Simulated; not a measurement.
# The substitutional impurity Bi_Zn in ZnS (F-43m) at charge −1, part 2 of 2

One charge state (−1) of a substitutional impurity in ZnS (F-43m), run in a cell of 54 host atoms with 1 Zn taken out and 1 Bi put in.

Plane-wave PAW DFT, r2SCAN; relaxation and single points of a defect supercell at fixed charge in a uniform background.

So far: The structure; Geometry, r2SCAN.

## 3. Single point

Level of this step: plane-wave PAW DFT, r2SCAN; single point of a charged defect supercell on the structure relaxed with r2SCAN; PAW set soft_1.

The relaxed structure is kept and the sampling changed to a 2×2×2 shifted mesh. This run also reports how far each state near the gap is spread.

The sampling is now a 2×2×2 shifted mesh.

qm1.point/input.yaml

```yaml
crystal:
  checkpoint: "../qm1.relax.run"
  host: checkpoint
total_charge: -1
basis:
  ecutwfc: 500
  xc_grid: 2
hamiltonian:
  xc: r2scan
  pseudopotentials: { kind: paw, paw: { folder: soft_1 } }
kpoints:
  mp_grid: { grid: [2, 2, 2], shift: [0.5, 0.5, 0.5] }
scf:
  occupations: { method: fermi_dirac, width: 0.01 }
  max_iter: 80
output:
  forces: true
  eigenvalues: true
  charged_corrections:
    epsilon: 6.09
    static_epsilon: 9.21
    defect_position: [0.666667, 0.333333, 0.666667]
  eigenstates: { localisation: true }
  populations: true
  band_densities: [{ bands: [v1, v1] }, { bands: [c1, c1] }]
  write_density: true
  write_potential: true
  volumetric_format: npy
  elf: true
checkpoint:
  read: "../qm1.relax.run"
  write: "../qm1.point.run"
  compress: false
  write_wavefunctions: false
  write_every: 100000
```

Run with:

```console
dft run input.yaml --threads 4 --pin off --max-ram 15073MiB --backend cpu --events-out ev --progress --plain --runs-dir out
```

Numbers of over 12 decimals in the logs are rounded to 6 here.

Log:

```text
[...]
crystal.checkpoint: the structure is that of <dir>, a `relax` run, at its step 16: its result, under r2scan at a charge of -1 e; 54 atoms read, 0 with a starting moment; crystal.structure_sha256 for this input is
[...]
Crystal: 54 atoms, lattice volume = 1057.178 Å³
Basis set: ecut = 500 eV, 26813 PW (Γ), exchange–correlation on 180×180×180 points (8 copies of the dense FFT grid, shifted against one another)
Bands: 299, of which v1, the nominal top of the filled ones, is band 245 counted from 1 (244 counted from 0)
Symmetry: 1 space group operations
[...]
k-points: 4 of 8 (time reversal used)
[...]
Stability of the state it starts from, as read at its close in the unpolarized treatment: not read negative (Ritz values of 1 − χ₀K, real part plus size of imaginary part, from 1.0 to 1.9, by its mixing steps under no symmetry)
[...]
SCF iter   8: F=-123378.665648 eV  HF=-123378.665648 eV  |F-HF|=1.11e-7  |Δ(HF+E_count)|=   2.09e-8  Δρ=4.08e-6  dr2=9.29e-8  dr2_τ=1.47e-9  ethr=2.04e-11  ⟨swp⟩=24.0  Hψ=13745  notcnv=0
SCF 1 converged in 8 iterations: F = -123378.665648 eV  dr2 = 9.29e-8
[...]
SCF converged after 8 iterations
Free energy (F): -123378.665648 eV
[...]
Internal energy: -123378.665648 eV  (E = F + TS)
E sigma→0 (E₀):  -123378.665648 eV
Fermi energy:    8.475806 eV
[...]
--- Forces (eV/Å), atoms counted from 1 ---
  atom   1  Zn     0.02113120     0.01356993     0.00855789
  atom   2  S      0.03475175    -0.05757081     0.00558221
  [... 6 atoms left out ...]
  atom   9  Zn     0.03195044     0.00503111     0.02359617
  [... 12 atoms left out ...]
  atom  22  S     -0.00520271    -0.00569842    -0.00317369
  [... 1 atom left out ...]
  atom  24  S     -0.02553298    -0.02696650    -0.01735426
  [... 3 atoms left out ...]
  atom  28  S      0.01864086    -0.10079476    -0.00924543
  atom  29  Zn     0.03574722     0.02433107     0.02127474
  [... 10 atoms left out ...]
  atom  40  S     -0.10319929     0.02250082    -0.00916502
  atom  41  Zn     0.02421835     0.03397164     0.02049507
  [... 1 atom left out ...]
  atom  43  Zn     0.01416857     0.01380025     0.04236152
  [... 3 atoms left out ...]
  atom  47  Bi     0.02178614     0.01784631    -0.07522406
  [... 3 atoms left out ...]
  atom  51  Zn     0.00591993     0.03181833     0.02353267
  [... 3 atoms left out ...]
  max |Σ_I F_I| component: 1.02e-3 eV/Å
--- Charged-cell corrections in eV (Makov–Payne, q = -1.000 e, ε = 6.090 of the electrons, 9.210 with the ions) ---
[...]
E_corr1          = +0.335193  (monopole, q²α_M/2εL)
  F Makov-Payne    = n/a  (the rows are of the electrons' constant alone; dft place-levels tells what screens the charge)
[...]
--- Band table (eV) ---
[...]
[... further k-points left out ...]
--- Löwdin populations: 54 sites ---
  site symbol       q [e]
     0     Zn     10.6756
     1      S      7.1342
  [... 6 atoms left out ...]
     8     Zn     10.6678
  [... 12 atoms left out ...]
    21      S      7.1412
  [... 1 atom left out ...]
    23      S      6.9998
  [... 3 atoms left out ...]
    27      S      6.9591
    28     Zn     10.6744
  [... 10 atoms left out ...]
    39      S      6.9591
    40     Zn     10.6744
  [... 1 atom left out ...]
    42     Zn     10.7077
  [... 3 atoms left out ...]
    46     Bi     14.9210
  [... 3 atoms left out ...]
    50     Zn     10.6679
  [... 3 atoms left out ...]
  spilling = 0.010757 (of n_electrons = 490.000000)
--- Band densities, each state counted as filled ---
  window                                       electrons  max residual (eV)  cut levels
  bands: [v1, v1]                               2.000000             2.9e-9           0
  bands: [c1, c1]                               2.000000             3.1e-4           0
```

It took 3.1 min on 4 threads of Intel Xeon Platinum 8259CL at 2.50GHz (Skylake/Cascade Lake), shared host; peak memory 7.2 GiB; 11 min of CPU time.

The column dr2 measures how far the density is from self-consistency, as an energy; F and HF (Harris–Foulkes) agree once it is small.

Under r2SCAN at a 2×2×2 shifted mesh the largest force component on this structure is 0.10 eV/Å, so it isn't at rest in these settings.

From eigenstates.tsv, first k-point; energies on the run's zero. The participation number counts the atoms that a state is spread over, of 54; bands count from 0.

```csv
spin,band,energy (eV),occupation,participation,largest share on,share
both,239,5.356,2.00,27.8,S22,0.12
both,240,5.463,2.00,14.4,S24,0.16
both,241,5.742,2.00,39.2,S22,0.05
both,242,5.771,2.00,32.3,S20,0.08
both,243,5.965,2.00,8.8,S24,0.25
both,244,7.896,2.00,5.8,Bi47,0.37
both,245,9.006,0.00,50.3,Zn3,0.03
both,246,9.265,0.00,5.8,Bi47,0.38
both,247,9.636,0.00,13.4,Bi47,0.22
both,248,9.686,0.00,49.8,Zn19,0.03
both,249,9.839,0.00,44.7,Zn21,0.05
```

Under r2SCAN at the first k-point of a 2×2×2 shifted mesh, the highest filled state is spread over 6 of 54 atoms, and the lowest empty one, 1.11 eV above it, is spread over 50 of 54 atoms.

Löwdin populations of the atoms near the centre, and their excess over far atoms of the same element, which can also hold differences between inequivalent host sites (the log counts sites from 0):

```csv
atom,distance from the centre (Å),electrons,excess
Bi47,0.78,14.921,-
S22,2.47,7.141,0.003
S28,2.64,6.959,-0.179
S40,2.65,6.959,-0.179
S24,3.10,7.000,-0.138
Zn43,3.55,10.708,0.029
Zn29,3.76,10.674,-0.004
Zn41,3.77,10.674,-0.004
```

Smooth density of the highest filled band in the ac plane at fractional y = 0.333, through the centre, with atoms of Zn and Bi within 0.45 Å of it.

Ten steps, logarithmic in the rise over the least value, from '_' (0.00 Å⁻³) to '@' (0.13 Å⁻³), each cell a mean:
```
--::______________..--::..____..::::..--++@@@@++....::--..__..::
......____......______..____________..==++**%%**==..::====::__..
......____......__....__________..__..==########**==..==++==..__
__....____....______....__....::----::--**%%@@@@%%**==..--==--__
____________....________....::--++****==::**%%@@@@%%**--..::::..
____________________________..--++##%%%%++##%%%%@@%%##++--______
::__________________..________..==**%%@@%%@@@@####%%##**==....::
**==::____________..----..____....==##@@@@@@%%++::******==::::++
++++--..__________..::==::____::==----**%%@@@@##++::====--..__::
........__......______....____::++****====**####**==......__....
::....____........______..::::..--**####++::--====--..______::::
::::..______......______..::------::++****--....::....______..::
......____________________..::--==--::::----..__________________
____________________________..::------::..______________________
______________________________..::::::::::::..__________________
::__________________....________........==++--________________::
::____________________..________........--++==________________..
________________________________..::::::........________________
________________________________..::::::....__..________________
________________________________..----::..______________________
________________________________..::::::..______________________
__________________________................______________________
__________________::::..____::--::..____::--::____________....__
==..______________--++--____..----::__..--##++..__....____....--
```
Columns run along a (11.4 Å), rows up along c (11.4 Å). Atoms in or near the plane, at fractional coordinates: Zn at (0.00, 0.00), Zn at (0.00, 0.33), Zn at (0.01, 0.67), Zn at (0.32, 0.01), Zn at (0.34, 0.33), Zn at (0.34, 0.66), Zn at (0.68, 0.96), Zn at (0.66, 0.33), Bi at (0.68, 0.72).

Smooth density of the lowest empty band in the ac plane at fractional y = 0.333, through the centre, with atoms of Zn and Bi within 0.45 Å of it.

Ten steps, logarithmic in the rise over the least value, from '_' (0.02 × 1e-2 Å⁻³) to '@' (4.06 × 1e-2 Å⁻³), each cell a mean:
```
++==--::..__......::++++====--::::::::::--**##==::........::--==
======--....::::....--======::::--==------==++--::....::::::::==
--====--....----::..::--======++++**++++========--::__::--::::--
::----::....::::::__..--==++++**######****++++++++==..__..::::::
::::::::........____..::==++++**##%%%%##++++++****++--::____....
::::::::............::----==++**##%%%%####%%##**####++--::..::::
::::--::......::::::::----====++++**####**%%@@%%%%%%**==----::::
++--::::....__..::::++++--------====++++====##%%%%%%**==::::::--
==--::::..______....--++--::::::::::------==++######++----::::::
::::::..__..........::::::::::............--++****++==++**++--..
::----::____::::::....::::--::::----::......--========**##**++::
====--::..__......____..::::::::------::....::--------==++++====
++++==--::..__________..::::::::::::::::......::::----::::::--++
**++++==--::........::::::::::::::::::......::::::::--------==++
++++++==::....::::::::------::::::::::....::::::::::::--======++
##====--..____..::::--==----::......::..--==::::::....::----==##
**==--::............::==----::..____......==--::::..____..::::==
::::::....------....::::::--::____....____..::::::____..::....::
::::::::::--==--::....------::____..::::____..::::....::----::::
::::::::::::::--::::::::----::..__..::::..____..........::::--::
::::::::::::......::::--------::..____....____..................
::----::::::::::::--========----::..____............::::::::::::
--------::::::::--++++==++++==--::::::::::::::::::....::--------
**------::....::--**%%++==++====::..::::::------::......::----++
```
Columns run along a (11.4 Å), rows up along c (11.4 Å). Atoms in or near the plane, at fractional coordinates: Zn at (0.00, 0.00), Zn at (0.00, 0.33), Zn at (0.01, 0.67), Zn at (0.32, 0.01), Zn at (0.34, 0.33), Zn at (0.34, 0.66), Zn at (0.68, 0.96), Zn at (0.66, 0.33), Bi at (0.68, 0.72).

Electrostatic potential energy in the ac plane at fractional y = 0.333, through the centre, with atoms of Zn and Bi within 0.45 Å of it. With pseudopotentials it is smooth inside the atoms' cores, unlike the true potential.

Values in eV, 13 rows by 16 columns, each cell a mean:
```
-40 -13   5   2  -8 -33 -11   7   7   4 -34 -49  -6   6   3 -13
  5   6   6  -7  -1   7   7   9   8   6   3  -7   1   5  -4   3
  9  10  10   7   4   8  10  11   8 -10 -28 -11   8  10   6   5
-22   5  10   8 -13 -23   2  10  10  -5 -43 -46 -11   9   3 -28
-51 -16   7   6 -12 -52 -32   6   9   9  -4 -23 -11   6   6 -24
 -3   0   5  -7  -1  -4  -9   5  -3   1  10   9   8   7   1   3
  9  10  10   4   1   8  10  10   5  -1   8  11  11  10   6   4
  0  10  11   8  -5  -6   8  11   9  -3  -8   7  11  10   2 -14
-46  -2   8   7 -20 -53 -22   8   9 -12 -52 -30   6   9   0 -44
-23  -4   3  -4   2 -20 -21   4  -1  -1 -15 -24   2   1  -2  -4
  8   9   8   0   3   8   8   9   0 -10   5   8   9   6  -4   4
  6  10  10   5  -5   4  10  11  10   6   7  10  11  10   6  -1
-37   1   9   2 -41 -43  -1   9   9   0 -27 -11   8  10   1 -40
```
Columns run along a (11.4 Å; values clipped at the 3rd and 97th percentile), rows up along c (11.4 Å). Atoms in or near the plane, at fractional coordinates: Zn at (0.00, 0.00), Zn at (0.00, 0.33), Zn at (0.01, 0.67), Zn at (0.32, 0.01), Zn at (0.34, 0.33), Zn at (0.34, 0.66), Zn at (0.68, 0.96), Zn at (0.66, 0.33), Bi at (0.68, 0.72).

From the caveats of place-levels on the r2SCAN run of this state at a 2×2×2 shifted mesh, each cut to its opening words:

- charge −1: its alignment with the host at atomic sites is doubtful: the mean over the far sites moves by +0.2013 eV from their farther parts to their nearer, more than [...]

## 4. Summary of results

| Quantity | Value |
| --- | --- |
| charge | −1 |
| total moment | none, the run has no spin polarisation |
| energy gained in the first finished relaxation of this state as set up | 5.19 eV, from the randomly displaced start |
| largest displacement from the ideal sites | 0.78 Å |
| neighbours of Bi47 | S 2.66, S 2.66, S 2.68, Zn 2.78, S 3.21, Zn 3.45, Zn 3.45 Å |
| move of Bi47 off its site | 0.78 Å |
| highest filled state at the first k-point | spread over 6 of 54 atoms |
| lowest empty state at the first k-point | 1.11 eV above it, spread over 50 of 54 atoms |

What this shows: At charge −1 the cell relaxes by 5.19 eV from its start (a figure that depends in part on that start) in its first finished relaxation; after the last one (r2SCAN) atoms stand up to 0.78 Å from the ideal sites; at the first k-point the highest filled state is spread over 6 of 54 atoms and the lowest empty one lies 1.11 eV above it. place-levels (r2SCAN) holds charge −1 at 0 μB, and puts (0/−1) at 2.68 eV above the valence top, with a gap of 2.70 eV. The energy fell by 5.188 eV from the randomly displaced start; against the sites as typed, S24 ends farthest off, by 0.78 Å, once the mean shift is taken out. Bi47 ends 0.78 Å from where it was put, so the defect's name tells the start alone. Against a neutral run at the same places, place-levels reads the difference in charge as narrow (1.13 Å where it is widest against the cell, wide from 1.62 Å); the carrier so read can be that of either run. What this leaves open: r2SCAN makes the gap too small and tends to spread out bound carriers; spin–orbit coupling, which can matter with heavy atoms, is left out; force components of up to 0.10 eV/Å remain in a run at the final settings.

[Logs are printed without paths, hosts, clocks, repeated set-up lines and the standing remarks that a program may print on its own settings, such as how far it seeks lower states.]

[Hosts, paths, dates, database ids (printed as entryN), source tags and the programs' standing remarks are cut or masked in the printed files.]

[A defect's name tells the site on which it was built; relaxed atoms can leave that site.]

[For some hosts the program warned that the k-mesh of the response run may be too coarse for force constants and the static dielectric constant; such warnings are not shown here.]
